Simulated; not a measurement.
## Cost against accuracy in the optics of HfO2

Settings are changed, step by step, from a base run on HfO2.

Calculated with an electronic-structure code; DFT, PBE, plane-wave PAW, default files, scalar-relativistic, independent-particle optical response without local fields.

## 1. The structure

Symmetry: Fm-3m, No. 225, cubic system. The conventional cell has a = 5.115 Å, b = 5.115 Å, c = 5.115 Å, α = 90.00°, β = 90.00°, γ = 90.00°. Hf has 8 O at 2.21 Å nearest. Nearest to O lie 4 Hf at 2.21 Å. Farther neighbours and most contacts between anions are not listed.

## 2. Spectrum

The spectrum is a sum over vertical transitions between filled and empty bands at the fixed density, so many empty bands are needed.

Input file input.yaml:

```yaml
crystal:
  lattice:
    - [0.0, 2.5575, 2.5575]
    - [2.5575, 0.0, 2.5575]
    - [2.5575, 2.5575, 0.0]
  atoms:
    - { symbol: Hf, position: [0.0, 0.0, 0.0] }
    - { symbol: O, position: [0.75, 0.75, 0.75] }
    - { symbol: O, position: [0.25, 0.25, 0.25] }
kpoints:
  mp_grid: { grid: [8, 8, 8] }
scf:
  occupations: { method: fixed }
hamiltonian:
  xc: pbe
  pseudopotentials: { kind: paw }
output:
  optics:
    e_range: [0, 22]
    de: 0.05
    sigma: 0.2
    nscf_kmesh: { grid: [12, 12, 12] }
    bands: { spectra_wanted_up_to: 22 }
```

Launch:

```
dft run input.yaml --threads 4 --pin off --max-ram 8192MiB --backend cpu --events-out ev --progress --plain --runs-dir out
```

Numbers of over 12 decimals in the logs are rounded to 6 here.

The program printed:

```text
[...]
Crystal: 3 atoms, lattice volume = 33.456 Å³
Basis set: ecut = 420 eV, 645 PW (Γ)
Bands: 23, of which v1, the nominal top of the filled ones, is band 19 counted from 1 (18 counted from 0)
[...]
Space group: Fm-3m (ITA 225), of the structure as read, at distance tolerance 3.2e-5 Å
k-points: 29 of 512
[...]
preconditioner: auto → none  [insulator: Δε(μ)=3.739 eV  Ē_g=18.148 eV  n_scr=14 (ndim 8)  ℏωp=38.5 eV  f_vac=0.066  ε∞_Penn≈5.5]
[...]
SCF 1 converged in 9 iterations: F = -16861.407318 eV  dr2 = 8.98e-12
[...]
SCF converged after 9 iterations
Free energy (F): -16861.407318 eV
[...]
Fermi energy:    15.524900 eV
[...]
(head of the table of spectra)
# eps_inf(xx yy zz) = 5.494402 5.494402 5.494402
# eps_inf_bands = all
# eps_inf_summed_bands(xx yy zz) = 5.406208 5.406208 5.406208
# eps_inf_completed(xx yy zz) = 5.494402 5.494402 5.494402
# k_sum = mesh_cells
# eps2_relative_error = 0.0017
# eps_inf_relative_error = 0.0039
# f_sum_n_eff(xx yy zz) = 19.287854 19.287854 19.287854 of n_electrons = 38.000000
# f_sum_n_eff_momentum_only(xx yy zz) = 17.061881 17.061881 17.061881
# n_bands = 41
# n_bands_set_by = photon_energy
# valid_up_to_ev = 34.044659
# evaluated_top_ev = 99.750000
# all_electron_strengths = true
# band_completion = completed
# lanczos_steps = 6
# wanted_up_to_ev = 22.000000
# change_inside_cells = 0.0003 (estimated)
```

Elapsed: 5.7 s, on 4 threads of Intel Xeon Platinum 8488C (Sapphire Rapids), shared host; peak memory 0.9 GiB; 20 s of CPU time.

This step gave:

* electronic dielectric constant ε∞, mean over x, y and z (by symmetry where fewer were run): 5.494
* absorption onset, first axis (α over 10⁴ cm⁻¹, or the direct gap if that lies higher): 4.254 eV
* main peak of Im epsilon, first axis: 9.068 eV
* centre of weight of the strongest loss peak in the window: 14.67 eV
* least direct gap on the mesh: 3.720 eV
* bands summed: 41
* spectra valid up to: 34.04 eV
* program's estimate of the k-sum error in Im epsilon: 0.17 %
* electrons in the f-sum: 19.29

Im ε, any direction against photon energy; read off at these points:

| photon energy (eV) | Im ε, any direction |
| --- | --- |
| 3.0 | 0 |
| 4.0 | 0.00578 |
| 5.0 | 3.96 |
| 5.2 | 4.35 |
| 6.0 | 3.64 |
| 7.0 | 6.04 |
| 8.0 | 9.43 |
| 9.0 | 10.2 |
| 10.0 | 4.49 |
| 11.0 | 3.53 |
| 12.0 | 2.50 |
| 13.0 | 1.10 |
| 14.0 | 1.42 |
| 15.0 | 0.895 |
| 16.0 | 0.962 |
| 17.0 | 0.926 |
| 17.8 | 1.95 |
| 18.0 | 1.31 |
| 19.0 | 0.867 |
| 20.0 | 1.75 |
| 21.0 | 2.51 |
| 22.0 | 1.88 |

## 3. Sum at the mesh points, 11×11×11

Without k·p interpolation the sum runs over the mesh points alone, as most programs do it; it is cheaper and noisier.

Changes to input.yaml since step 2:

```diff
@@ -21,3 +21,4 @@
     sigma: 0.2
-    nscf_kmesh: { grid: [12, 12, 12] }
+    nscf_kmesh: { grid: [11, 11, 11] }
+    kdotp_interpolation: "off"
     bands: { spectra_wanted_up_to: 22 }
```

The program printed:

```text
[...]
Crystal: 3 atoms, lattice volume = 33.456 Å³
Basis set: ecut = 420 eV, 645 PW (Γ)
Bands: 23, of which v1, the nominal top of the filled ones, is band 19 counted from 1 (18 counted from 0)
[...]
k-points: 29 of 512
[...]
SCF 1 converged in 9 iterations: F = -16861.407318 eV  dr2 = 8.98e-12
[...]
SCF converged after 9 iterations
Free energy (F): -16861.407318 eV
[...]
Fermi energy:    15.524900 eV
[...]
(head of the table of spectra)
# eps_inf(xx yy zz) = 5.492331 5.492331 5.492331
# eps_inf_bands = all
# eps_inf_summed_bands(xx yy zz) = 5.404143 5.404143 5.404143
# eps_inf_completed(xx yy zz) = 5.492331 5.492331 5.492331
# k_sum = mesh_points (output.optics.kdotp_interpolation: off)
# eps_inf_relative_error = 0.0031
# f_sum_n_eff(xx yy zz) = 19.291138 19.291138 19.291138 of n_electrons = 38.000000
# f_sum_n_eff_momentum_only(xx yy zz) = 17.062352 17.062352 17.062352
# n_bands = 41
# n_bands_set_by = photon_energy
# valid_up_to_ev = 34.229118
# evaluated_top_ev = 99.250000
# all_electron_strengths = true
# band_completion = completed
# lanczos_steps = 6
# wanted_up_to_ev = 22.000000
```

Wall time 3 s (4 threads); peak memory 0.47 GiB; 9.5 s of CPU time.

Numbers from this step:

* electronic dielectric constant ε∞, mean over x, y and z (by symmetry where fewer were run): 5.492
* least direct gap on the mesh: 3.871 eV
* spectra valid up to: 34.23 eV

The sum runs over mesh points 0.19 Å⁻¹ apart with no interpolation, so peaks are partly noise of the mesh and static values carry its error.

The Im ε has structure finer than the step of the table below, so its rows give means over 1 eV, whole bins alone (the curve runs from 0 to 22 eV). Peaks (eV: height): base run 9.1: 10.4, 21.1: 2.52; sum at the mesh points, 11×11×11 6.8: 6.74, 8.8: 10.5, 17.8: 2.14, 21.5: 3.09.

The runs together. Im ε against photon energy; means over each step:

| photon energy (eV) | base run | sum at the mesh points, 11×11×11 |
| --- | --- | --- |
| 3 | 0 | 0 |
| 4 | 0.145 | 0.146 |
| 5 | 3.36 | 3.34 |
| 6 | 3.98 | 3.98 |
| 7 | 6.47 | 6.39 |
| 8 | 9.34 | 9.38 |
| 9 | 9.49 | 9.52 |
| 10 | 4.74 | 4.76 |
| 11 | 3.78 | 3.78 |
| 12 | 2.63 | 2.61 |
| 13 | 1.22 | 1.23 |
| 14 | 1.45 | 1.45 |
| 15 | 1.10 | 1.09 |
| 16 | 0.992 | 0.998 |
| 17 | 1.00 | 0.990 |
| 18 | 1.34 | 1.34 |
| 19 | 0.990 | 1.02 |
| 20 | 1.73 | 1.77 |
| 21 | 2.26 | 2.20 |

ε∞ stays at 5.49 and the least direct gap goes from 3.72 to 3.87 eV, in 53 % of the base run's time.

## 4. Norm-conserving files

Norm-conserving potentials need a higher cutoff and treat the core region otherwise than PAW, so they check the potentials.

This step: DFT, PBE, plane waves, norm-conserving files, scalar-relativistic, independent-particle optical response without local fields.

input.yaml, the sections that differ from step 3:

```yaml
hamiltonian:
  xc: pbe
  pseudopotentials: { kind: nc }
output:
  optics:
    e_range: [0, 22]
    de: 0.05
    sigma: 0.2
    nscf_kmesh: { grid: [12, 12, 12] }
    bands: { spectra_wanted_up_to: 22 }
# crystal, kpoints, scf: as in step 3
```

The program printed:

```text
[...]
Crystal: 3 atoms, lattice volume = 33.456 Å³
Basis set: ecut = 1240 eV, 3287 PW (Γ)
Bands: 16, of which v1, the nominal top of the filled ones, is band 12 counted from 1 (11 counted from 0)
[...]
k-points: 29 of 512
[...]
SCF 1 converged in 8 iterations: F = -2468.822649 eV  dr2 = 1.35e-8
[...]
SCF converged after 8 iterations
Free energy (F): -2468.822649 eV
[...]
Fermi energy:    11.935720 eV
[...]
(head of the table of spectra)
# eps_inf(xx yy zz) = 5.327969 5.327969 5.327969
# eps_inf_bands = all
# eps_inf_summed_bands(xx yy zz) = 5.278160 5.278160 5.278160
# eps_inf_completed(xx yy zz) = 5.327969 5.327969 5.327969
# k_sum = mesh_cells
# eps2_relative_error = 0.0019
# eps_inf_relative_error = 0.0038
# f_sum_n_eff(xx yy zz) = 18.752777 18.752777 18.752777 of n_electrons = 24.000000
# f_sum_n_eff_momentum_only(xx yy zz) = 18.918558 18.918558 18.918558
# n_bands = 35
# n_bands_set_by = photon_energy
# valid_up_to_ev = 34.607616
# evaluated_top_ev = 103.700000
# band_completion = completed
# lanczos_steps = 11
# wanted_up_to_ev = 22.000000
# change_inside_cells = 0.0003 (estimated)
```

It took 10 s on 4 threads; peak memory 1 GiB; 39 s of CPU time.

Numbers from this step:

| Property | Result |
| --- | --- |
| electronic dielectric constant ε∞, mean over x, y and z (by symmetry where fewer were run) | 5.328 |
| absorption onset, first axis (α over 10⁴ cm⁻¹, or the direct gap if that lies higher) | 4.272 eV |
| centre of weight of the strongest loss peak in the window | 15.34 eV |
| least direct gap on the mesh | 3.748 eV |
| bands summed | 35 |
| spectra valid up to | 34.61 eV |
| program's estimate of the k-sum error in Im epsilon | 0.19 % |
| electrons in the f-sum | 18.75 |

The runs together. Im ε against photon energy; read off at these points:

| photon energy (eV) | base run | norm-conserving files |
| --- | --- | --- |
| 3.50 | 1.1e-5 | 0 |
| 4.00 | 0.00578 | 0.00452 |
| 4.50 | 1.16 | 1.01 |
| 5.00 | 3.96 | 3.87 |
| 5.15 | 4.36 | 4.29 |
| 5.50 | 3.49 | 3.42 |
| 6.00 | 3.64 | 3.49 |
| 6.50 | 5.49 | 5.30 |
| 7.00 | 6.04 | 5.91 |
| 7.50 | 8.44 | 8.28 |
| 8.00 | 9.43 | 9.37 |
| 8.50 | 9.97 | 9.87 |
| 9.00 | 10.2 | 10.2 |
| 9.50 | 6.77 | 6.72 |
| 10.00 | 4.49 | 4.44 |
| 10.50 | 3.82 | 3.77 |
| 11.00 | 3.53 | 3.47 |
| 11.50 | 4.17 | 4.09 |
| 12.00 | 2.50 | 2.42 |
| 12.50 | 1.55 | 1.53 |
| 13.00 | 1.10 | 1.06 |
| 13.50 | 1.28 | 1.26 |
| 14.00 | 1.42 | 1.42 |
| 14.50 | 1.44 | 1.41 |
| 15.00 | 0.895 | 0.789 |
| 15.50 | 1.29 | 0.515 |
| 16.00 | 0.962 | 0.459 |
| 16.50 | 0.840 | 0.788 |
| 17.00 | 0.926 | 0.942 |
| 17.50 | 1.55 | 1.49 |
| 17.75 | 2.00 | 1.59 |
| 18.00 | 1.31 | 0.884 |
| 18.50 | 0.703 | 0.460 |
| 19.00 | 0.867 | 0.584 |
| 19.50 | 1.53 | 1.24 |
| 20.00 | 1.75 | 1.52 |
| 20.50 | 1.92 | 1.81 |
| 21.00 | 2.51 | 2.49 |
| 21.50 | 2.11 | 2.10 |
| 22.00 | 1.88 | 1.88 |

ε∞ goes from 5.49 to 5.33, the least direct gap goes from 3.72 to 3.75 eV, the onset goes from 4.25 to 4.27 eV and the main peak stays at 9.07 eV, at 1.8 times the base run's time.

## 5. All-electron LAPW

The same functional with all electrons and no frozen core.

This step: DFT, PBE, all-electron LAPW, scalar-relativistic, independent-particle optical response without local fields.

Changes to input.yaml since step 4:

```diff
@@ -15,3 +15,3 @@
   xc: pbe
-  pseudopotentials: { kind: nc }
+  pseudopotentials: { kind: all_electron, lapw: {} }
 output:
```

The program printed:

```text
[...]
Crystal: 3 atoms, lattice volume = 33.456 Å³
Basis set: ecut = 430.755139 eV, 645 PW (Γ), exchange–correlation at level 2
Bands: 36, of which v1, the nominal top of the filled ones, is band 30 counted from 1 (29 counted from 0)
[...]
k-points: 29 of 512
[...]
SCF 1 converged in 11 iterations: F = -414352.178411 eV  dr2 = 2.31e-12
[...]
SCF converged after 11 iterations
Free energy (F): -414352.178411 eV
[...]
Fermi energy:    15.773417 eV
[...]
(head of the table of spectra)
# eps_inf(xx yy zz) = 5.431071 5.431071 5.431071
# eps_inf_bands = summed_not_served
# eps_inf_summed_bands(xx yy zz) = 5.431071 5.431071 5.431071
# eps_inf_relative_error = 0.0025
# f_sum_n_eff(xx yy zz) = 21.723655 21.723655 21.723655 of n_electrons = 60.000000
# n_bands = 61
# n_bands_set_by = photon_energy
# valid_up_to_ev = 43.656095
# evaluated_top_ev = 421.650000
```

The job ended after 13 s (4 threads; peak memory 0.64 GiB).

This step gave:

| Property | Result |
| --- | --- |
| electronic dielectric constant ε∞, mean over x, y and z (by symmetry where fewer were run) | 5.431 |
| centre of weight of the strongest loss peak in the window | 14.77 eV |
| least direct gap on the mesh | 3.713 eV |
| bands summed | 61 |
| spectra valid up to | 43.66 eV |
| electrons in the f-sum | 21.72 |

The sum runs over mesh points 0.18 Å⁻¹ apart with no interpolation, so peaks are partly noise of the mesh and static values carry its error.

The Im ε has structure finer than the step of the table below, so its rows give means over 1 eV, whole bins alone (the curve runs from 0 to 22 eV). Peaks (eV: height): base run 9.1: 10.4, 21.1: 2.52; all-electron LAPW 7.5: 9.86, 9.1: 10.7, 21.1: 2.68.

The runs together. Table of Im ε by photon energy; means over each step:

| photon energy (eV) | base run | all-electron LAPW |
| --- | --- | --- |
| 3 | 0 | 0 |
| 4 | 0.145 | 0.148 |
| 5 | 3.36 | 3.36 |
| 6 | 3.98 | 3.97 |
| 7 | 6.47 | 6.59 |
| 8 | 9.34 | 9.25 |
| 9 | 9.49 | 9.45 |
| 10 | 4.74 | 4.73 |
| 11 | 3.78 | 3.77 |
| 12 | 2.63 | 2.62 |
| 13 | 1.22 | 1.20 |
| 14 | 1.45 | 1.47 |
| 15 | 1.10 | 1.08 |
| 16 | 0.992 | 1.01 |
| 17 | 1.00 | 0.990 |
| 18 | 1.34 | 1.35 |
| 19 | 0.990 | 0.981 |
| 20 | 1.73 | 1.73 |
| 21 | 2.26 | 2.24 |

ε∞ goes from 5.49 to 5.43, the least direct gap hardly moves (3.720 to 3.713 eV) and the centre of weight of the strongest loss peak goes from 14.7 to 14.8 eV, at 2.3 times the base run's time. This run lacks the estimate for the higher bands; the summed bands alone gave 5.41 in the other. Part of this change is the error of a sum at mesh points without interpolation, not the method.

## 6. Cost and result

Times are for 4 threads of Intel Xeon Platinum 8488C (Sapphire Rapids), shared host. The series side by side:

| no. | run | electronic dielectric constant ε∞, mean over x, y and z (by symmetry where fewer were run) | least direct gap on the mesh (eV) | time | memory (GiB) |
| --- | --- | --- | --- | --- | --- |
| 1 | spectrum | 5.494 | 3.720 | 5.7 s | 0.90 |
| 2 | sum at the mesh points, 11×11×11 (k not converged) | 5.492 | 3.871 | 3 s | 0.47 |
| 3 | norm-conserving files | 5.328 | 3.748 | 10 s | 1.0 |
| 4 | all-electron LAPW (k not converged) | 5.431 | 3.713 | 13 s | 0.64 |

## 7. Outcome

* electronic dielectric constant ε∞, mean over x, y and z (by symmetry where fewer were run) (independent particles): 5.49
* absorption onset, first axis (α over 10⁴ cm⁻¹, or the direct gap if that lies higher): 4.25 eV
* main peak of Im epsilon, first axis: 9.07 eV
* centre of weight of the strongest loss peak in the window, first axis: 14.7 eV

What this shows: ε∞ moves most in “norm-conserving files” (-3 %). It changes by under 1 % in “all-electron LAPW, against the summed bands alone” and “sum at the mesh points, 11×11×11”. The absorption coefficient passes 10⁴ cm⁻¹ only at 4.25 eV, 0.53 eV above the least direct gap: the lowest transitions are weak or forbidden for this polarisation, or few states take part. Across the runs of step 6 the electronic dielectric constant ε∞, mean over x, y and z (by symmetry where fewer were run) runs from 5.33 (norm-conserving files) to 5.49 (spectrum), while the wall time spans a factor of 4.3. Excitons and phonon-assisted transitions are missing, and so are local fields; PBE gaps are as a rule too small, which pulls the onset down and ε∞ up. In the base run ε includes the program's bounded estimate of what the bands above those summed add. Spin-orbit coupling is left out although heavy atoms are present.

[Logs are printed without paths, hosts, clocks, repeated set-up lines and the standing remarks that a program may print on its own settings, such as how far it seeks lower states.]

[Hosts, paths, dates, database ids (printed as entryN), source tags and the programs' standing remarks are cut or masked in the printed files.]
